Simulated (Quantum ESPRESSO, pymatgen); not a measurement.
# How much do settings move the PBE cell of SnO (Romarchite)?, part 2 of 2

A determination of SnO (Romarchite) (doi:10.1016/0022-4596(81)90068-2, 1981; from the Crystallography Open Database) has the symmetry P4/nmm by its coordinates and, in the standard setting, a = 3.7986 Å, c = 4.8408 Å; the temperature isn't stated. Of 3 other database entries left by a screen for date, conditions and known doubts (one for each paper, copies merged, outliers from papers on other subjects dropped), 2 agree within 0.3 % on the edges; their volumes differ by +0.1 to +3.8 %. The database also has entries of this formula in Cmc2_1, which weren't examined. The calculations give a static lattice, without the thermal and zero-point expansion that the measured cell holds, so a cell somewhat smaller than measured can be the better one. The base settings aren't converged: a higher cutoff moves the PBE volume by -4.1 %. Before PBE is judged against this, how far do numerical settings move its result?

Plane-wave DFT relaxations.

So far. Step 3 (PBE, k-mesh 4×4×3): PBE, k-mesh 4×4×3: volume error +7.4 %, against +7.2 % for PBE; the edges move by 0.10 % at most. Step 4 (PBE, cutoff 735 eV): PBE, cutoff 735 eV: volume error +2.8 %, against +7.2 % for PBE; the edges move by 3.06 % at most.

## 5. PBE, k-mesh 5×5×4

Level of this step: DFT, PBE, plane waves, GBRV 1.5 ultrasoft potentials, scalar-relativistic, no spin, cell and ions relaxed at zero pressure, no thermal or zero-point expansion (Quantum ESPRESSO).

This run takes the base input with another k-mesh, to see whether the cell has converged in Brillouin-zone sampling.

File pw.in:

```
&control
  calculation = 'vc-relax'
  pseudo_dir = './'
  outdir = './tmp'
  disk_io = 'none'
  tstress = .true.
  tprnfor = .true.
  forc_conv_thr = 3.89e-04
  etot_conv_thr = 1.0e-4
  nstep = 60
/
&system
  ibrav = 0
  nat = 4
  ntyp = 2
  ecutwfc = 40
  ecutrho = 240
  occupations = 'smearing'
  smearing = 'fd'
  degauss = 0.00367
/
&electrons
  conv_thr = 2.0e-08
  mixing_beta = 0.4
  electron_maxstep = 120
/
&ions
/
&cell
  press_conv_thr = 0.15
/
ATOMIC_SPECIES
  Sn 118.710 sn_pbe_v1.4.uspp.F.UPF
  O 15.999 o_pbe_v1.2.uspp.F.UPF
CELL_PARAMETERS angstrom
  3.79860000 0.00000000 0.00000000
  0.00000000 3.79860000 0.00000000
  0.00000000 0.00000000 4.84080000
ATOMIC_POSITIONS crystal
  Sn 0.50000000 0.00000000 0.23690000
  Sn 0.00000000 0.50000000 0.76310000
  O 0.00000000 0.00000000 0.00000000
  O 0.50000000 0.50000000 0.00000000
K_POINTS automatic
  5 5 4 0 0 0
```

Command:

```sh
> OMP_NUM_THREADS=1 mpirun -n 4 pw.x -nk 4 -in pw.in > pw.x.log
```

The log of the run:

```text
[banner, memory and clock lines left out]
Program PWSCF v.7.5 starts

          URL

     Message from routine setup:
     using ibrav=0 with symmetry is DISCOURAGED, use correct ibrav instead

     G-vector sticks info

     bravais-lattice index     =            0
     lattice parameter (alat)  =       7.1783  a.u.
     unit-cell volume          =     471.3688 (a.u.)^3
     number of atoms/cell      =            4
[...]
Total force =     0.000165     Total SCF correction =     0.000009

     Computing stress (Cartesian axis) and pressure

          total   stress  (Ry/bohr**3)                   (kbar)     P=        1.70
[...]
0.00000000   0.00000822   0.00000000            0.00        1.21        0.00
   0.00000000   0.00000000   0.00001817            0.00        0.00        2.67

     Message from routine punch:
     Nothing written, as per user request (disk_io='none')

     [... timings left out ...]
[key lines of the parts left out:]
!    total energy              =    -383.15602749 Ry
the Fermi energy is     9.2924 ev
convergence has been achieved in  12 iterations
```

Wall time 63 s (4 MPI ranks of Arm Neoverse V1, shared host); peak memory 0.36 GiB; 4.2 min of CPU time.

Conventional cell: a = 3.8676 Å (+1.82 %), c = 5.0104 Å (+3.50 %); volume 18.737 Å³ an atom.

The last calculation, on a fresh basis, leaves +0.17 GPa. That residue limits the comparison, and a cutoff test may show a larger error.

PBE, k-mesh 5×5×4: volume error +7.3 %, against +7.2 % for PBE; the edges move by 0.11 % at most.

## 6. PBE, k-mesh 9×9×8

This run takes the base input with another k-mesh, to see whether the cell has converged in Brillouin-zone sampling.

pw.in: that of step 5 with these lines changed.

```diff
@@ -44,2 +44,2 @@
 K_POINTS automatic
-  5 5 4 0 0 0
+  9 9 8 0 0 0
```

The log of the run:

```text
[banner, memory and clock lines left out]
Program PWSCF v.7.5 starts

          URL

     Message from routine setup:
     using ibrav=0 with symmetry is DISCOURAGED, use correct ibrav instead

     G-vector sticks info

     bravais-lattice index     =            0
     lattice parameter (alat)  =       7.1783  a.u.
     unit-cell volume          =     471.3688 (a.u.)^3
     number of atoms/cell      =            4
[...]
SCF correction compared to forces is large: reduce conv_thr to get better values

     Computing stress (Cartesian axis) and pressure

          total   stress  (Ry/bohr**3)                   (kbar)     P=        1.36
[...]
0.00000000   0.00000618   0.00000000            0.00        0.91        0.00
   0.00000000   0.00000000   0.00001533            0.00        0.00        2.25

     Message from routine punch:
     Nothing written, as per user request (disk_io='none')

     [... timings left out ...]
[key lines of the parts left out:]
!    total energy              =    -383.15607241 Ry
the Fermi energy is     9.2188 ev
convergence has been achieved in  13 iterations
```

Wall time 3.2 min (4 MPI ranks); peak memory 0.4 GiB; 13 min of CPU time.

Conventional cell: a = 3.8677 Å (+1.82 %), c = 5.0043 Å (+3.38 %); volume 18.715 Å³ an atom.

The last calculation, on a fresh basis, leaves +0.14 GPa. That residue limits the comparison, and a cutoff test may show a larger error.

PBE, k-mesh 9×9×8: volume error +7.2 %, against +7.2 % for PBE; the edges move by 0.01 % at most.

## 7. PBE (QE, PseudoDojo)

Quantum ESPRESSO runs PBE again with another set of potentials, PseudoDojo 0.4.1 norm-conserving, and a cutoff of 1143 eV that wasn't tested.

pw.in: that of step 6 with these lines changed.

```diff
@@ -15,4 +15,4 @@
   ntyp = 2
-  ecutwfc = 40
-  ecutrho = 240
+  ecutwfc = 84
+  ecutrho = 336
   occupations = 'smearing'
@@ -32,4 +32,4 @@
 ATOMIC_SPECIES
-  Sn 118.710 sn_pbe_v1.4.uspp.F.UPF
-  O 15.999 o_pbe_v1.2.uspp.F.UPF
+  Sn 118.710 Sn.upf
+  O 15.999 O.upf
 CELL_PARAMETERS angstrom
@@ -44,2 +44,2 @@
 K_POINTS automatic
-  9 9 8 0 0 0
+  7 7 6 0 0 0
```

The log of the run:

```text
[banner, memory and clock lines left out]
Program PWSCF v.7.5 starts

          URL

     Message from routine setup:
     using ibrav=0 with symmetry is DISCOURAGED, use correct ibrav instead

     G-vector sticks info

     bravais-lattice index     =            0
     lattice parameter (alat)  =       7.1783  a.u.
     unit-cell volume          =     471.3688 (a.u.)^3
     number of atoms/cell      =            4
[...]
Total force =     0.000040     Total SCF correction =     0.000004

     Computing stress (Cartesian axis) and pressure

          total   stress  (Ry/bohr**3)                   (kbar)     P=        0.61
[...]
0.00000000   0.00000358   0.00000000            0.00        0.53        0.00
   0.00000000   0.00000000   0.00000525            0.00        0.00        0.77

     Message from routine punch:
     Nothing written, as per user request (disk_io='none')

     [... timings left out ...]
[key lines of the parts left out:]
!    total energy              =    -381.42786811 Ry
the Fermi energy is     9.3093 ev
convergence has been achieved in  13 iterations
```

Elapsed: 5.3 min, on 4 MPI ranks; peak memory 0.43 GiB; 21 min of CPU time.

Conventional cell: a = 3.8760 Å (+2.04 %), c = 5.0324 Å (+3.96 %); volume 18.900 Å³ an atom.

PBE (QE, PseudoDojo): volume error +8.2 %, against +7.2 % for PBE; the edges move by 0.55 % at most; the base run's own cutoff isn't converged, which accounts for part at most of it.

## 8. PBE, at most 2 steps

The next run changes the settings shown in the input.

pw.in: that of step 7 with these lines changed.

```diff
@@ -9,3 +9,3 @@
   etot_conv_thr = 1.0e-4
-  nstep = 60
+  nstep = 2
 /
@@ -15,4 +15,4 @@
   ntyp = 2
-  ecutwfc = 84
-  ecutrho = 336
+  ecutwfc = 40
+  ecutrho = 240
   occupations = 'smearing'
@@ -32,4 +32,4 @@
 ATOMIC_SPECIES
-  Sn 118.710 Sn.upf
-  O 15.999 O.upf
+  Sn 118.710 sn_pbe_v1.4.uspp.F.UPF
+  O 15.999 o_pbe_v1.2.uspp.F.UPF
 CELL_PARAMETERS angstrom
```

The log of the run:

```text
[banner, memory and clock lines left out]
Program PWSCF v.7.5 starts

          URL

     Message from routine setup:
     using ibrav=0 with symmetry is DISCOURAGED, use correct ibrav instead

     G-vector sticks info

     bravais-lattice index     =            0
     lattice parameter (alat)  =       7.1783  a.u.
     unit-cell volume          =     471.3688 (a.u.)^3
     number of atoms/cell      =            4
     number of atomic types    =            2
     number of electrons       =        40.00
     number of Kohn-Sham states=           24
     kinetic-energy cutoff     =      40.0000  Ry
     charge density cutoff     =     240.0000  Ry
     scf convergence threshold =      2.0E-08
     mixing beta               =       0.4000
     number of iterations used =            8  plain     mixing
     energy convergence thresh.=      1.0E-04
     force convergence thresh. =      3.9E-04
     press convergence thresh. =      1.5E-01
     Exchange-correlation= SLA  PW   PBE  PBE
                           (   1   4   3   4   0   0   0)
     nstep                     =            2

     celldm(1)=   7.178314  celldm(2)=   0.000000  celldm(3)=   0.000000
     celldm(4)=   0.000000  celldm(5)=   0.000000  celldm(6)=   0.000000

     crystal axes: (cart. coord. in units of alat)
               a(1) = (   1.000000   0.000000   0.000000 )
               a(2) = (   0.000000   1.000000   0.000000 )
               a(3) = (   0.000000   0.000000   1.274364 )

     reciprocal axes: (cart. coord. in units 2 pi/alat)
               b(1) = (  1.000000  0.000000  0.000000 )
               b(2) = (  0.000000  1.000000  0.000000 )
               b(3) = (  0.000000  0.000000  0.784705 )

     PseudoPot. # 1 for Sn read from file:
     ./sn_pbe_v1.4.uspp.F.UPF
     Pseudo is Ultrasoft + core correction, Zval = 14.0
     Generated by new atomic code, or converted to UPF format
     Using radial grid of  891 points,  6 beta functions with:
                l(1) =   0
                l(2) =   0
                l(3) =   1
[...]
Q(r) pseudized with  8 coefficients,  rinner =    1.350   1.350   1.350
                                                       1.350   1.350

     PseudoPot. # 2 for O  read from file:
     ./o_pbe_v1.2.uspp.F.UPF
     Pseudo is Ultrasoft + core correction, Zval =  6.0
     Generated by new atomic code, or converted to UPF format
     Using radial grid of  737 points,  5 beta functions with:
[...]
l(4) =   1
                l(5) =   2
     Q(r) pseudized with  8 coefficients,  rinner =    0.900   0.900   0.900
                                                       0.900   0.900

     atomic species   valence    mass     pseudopotential
[...]
per-process dynamical memory:    62.3 Mb

     Self-consistent Calculation

[...]
total energy              =    -383.15467925 Ry
[...]
iteration #  5     ecut=    40.00 Ry     beta= 0.40
     Davidson diagonalization with overlap
     ethr =  1.18E-09,  avg # of iterations =  3.0

     total energy              =    -383.15467939 Ry
     estimated scf accuracy    <       0.00000006 Ry

     iteration #  6     ecut=    40.00 Ry     beta= 0.40
     Davidson diagonalization with overlap
     ethr =  1.46E-10,  avg # of iterations =  2.9

     End of self-consistent calculation
     [... eigenvalues left out ...]
     the Fermi energy is     9.7963 ev

!    total energy              =    -383.15467940 Ry
     estimated scf accuracy    <       0.00000002 Ry
     smearing contrib. (-TS)   =      -0.00003021 Ry
     internal energy E=F+TS    =    -383.15464919 Ry

     The total energy is F=E-TS. E is the sum of the following terms:
     one-electron contribution =    -152.30773554 Ry
     hartree contribution      =     104.73720016 Ry
     xc contribution           =    -100.70873407 Ry
     ewald contribution        =    -234.87537974 Ry

     convergence has been achieved in   6 iterations

     Forces acting on atoms (cartesian axes, Ry/au):

[...]
atom    3 type  2   force =     0.00000000    0.00000000    0.00000000
     atom    4 type  2   force =     0.00000000    0.00000000    0.00000000

     Total force =     0.000267     Total SCF correction =     0.001094
     SCF correction compared to forces is large: reduce conv_thr to get better values

     Computing stress (Cartesian axis) and pressure

          total   stress  (Ry/bohr**3)                   (kbar)     P=       18.26
   0.00014178   0.00000000   0.00000000           20.86        0.00        0.00
   0.00000000   0.00014178   0.00000000            0.00       20.86        0.00
   0.00000000   0.00000000   0.00008881            0.00        0.00       13.06

     Energy error            =      3.1E-03 Ry
     Gradient error          =      1.9E-04 Ry/Bohr
     Cell gradient error     =      2.1E+01 kbar

     number of scf cycles    =   2
     number of bfgs steps    =   1

     enthalpy           old  =    -383.1515583809 Ry
     enthalpy           new  =    -383.1546794008 Ry

     CASE: enthalpy          _new < enthalpy          _old

     new trust radius        =       0.0246796239 bohr

     The maximum number of steps has been reached.

     End of BFGS Geometry Optimization
     new unit-cell volume =    490.39530 a.u.^3 (    72.66909 Ang^3 )
     density =      6.15639 g/cm^3

CELL_PARAMETERS (angstrom)
   3.854133591   0.000000000   0.000000000
   0.000000000   3.854133591   0.000000000
   0.000000000   0.000000000   4.892109472

ATOMIC_POSITIONS (crystal)
[...]
O                0.0000000000        0.0000000000        0.0000000000
O                0.5000000000        0.5000000000       -0.0000000000

     Message from routine punch:
     Nothing written, as per user request (disk_io='none')
     NEW-OLD atomic charge density approx. for the potential
     New effective cutoffs (rho, wfc):  234.22   39.13

     Check: negative core charge=   -0.000002
     Message from routine punch:
     Nothing written, as per user request (disk_io='none')

     [... timings left out ...]
```

Wall time 18 s (4 MPI ranks); peak memory 0.35 GiB.

No converged result was reached; the numbers in the log don't describe the system.

The fault put into the input: too few relaxation steps (max_steps = 2).

The walk stopped before its thresholds were met. The cure is a larger step limit or a restart from the last geometry.

## 9. All runs together

| run | Δa (%) | Δc (%) | c/a | ΔV (%) | largest atom shift from the start (Å) | wall time |
| --- | --- | --- | --- | --- | --- | --- |
| PBE | +1.82 | +3.39 | 1.2940 | +7.2 | 0.026 | 1.9 min |
| PBE, k-mesh 4×4×3 | +1.85 | +3.50 | 1.2950 | +7.4 | 0.027 | 47 s |
| PBE, cutoff 735 eV | +1.27 | +0.23 | 1.2613 | +2.8 | 0.011 | 2.5 min |
| PBE, k-mesh 5×5×4 | +1.82 | +3.50 | 1.2955 | +7.3 | 0.028 | 63 s |
| PBE, k-mesh 9×9×8 | +1.82 | +3.38 | 1.2939 | +7.2 | 0.026 | 3.2 min |
| PBE (QE, PseudoDojo) | +2.04 | +3.96 | 1.2984 | +8.2 | 0.033 | 5.3 min |

The measured c/a is 1.2744. Shifts are changes of fractional coordinates times the final cell. Quantum ESPRESSO times are on 4 MPI ranks of Arm Neoverse V1, shared host.

## 10. Summary of results

| Quantity | Value |
| --- | --- |
| measured volume | 17.462 Å³ an atom |
| PBE, base settings | 18.718 Å³ an atom (+7.2 %) |
| range over the runs of the table | +2.8 to +8.2 % |

Among the runs of the table, settings and potentials move the PBE volume by 4.4 points at most (PBE, cutoff 735 eV) and single edges by 3.16 %, against a volume error of +7.2 % in the base run. A denser mesh and a higher cutoff move no edge by more than 3.17 %, so the base run isn't converged beyond that, and a plateau wasn't shown. The change in volume isn't small beside the error itself, so the nearness to experiment shouldn't be read finely. With other potentials the volume differs by +1.0 points (PBE (QE, PseudoDojo)); against the run at the higher cutoff the differences are +5.5 points. For PBE (QE, PseudoDojo), the base run's own cutoff isn't converged, which accounts for part at most of it. Thermal and zero-point motion add to the measured volume, from a few tenths of a percent in stiff or open networks to a few percent in soft salts, soft metals and crystals of the lightest elements. A static lattice lacks it, so the fair target lies below the measured volume, by an amount that wasn't calculated. The other entries differ from the reference by up to 3.8 % in volume. The structure is made of layers or chains that weak forces hold together. Along that direction a level without dispersion stops on a nearly flat energy surface, so its cell there is poorly defined and sensitive to settings. The series held 9 more runs that this account leaves out, of which 1 used unsound settings on purpose. Their results may lie outside the ranges given here.

[Logs are printed without paths, hosts, clocks, repeated set-up lines and the standing remarks that a program may print on its own settings, such as how far it seeks lower states.]

[Hosts, paths, dates, database ids (printed as entryN), source tags and the programs' standing remarks are cut or masked in the printed files.]

[Quantum ESPRESSO's closing line is left out.]
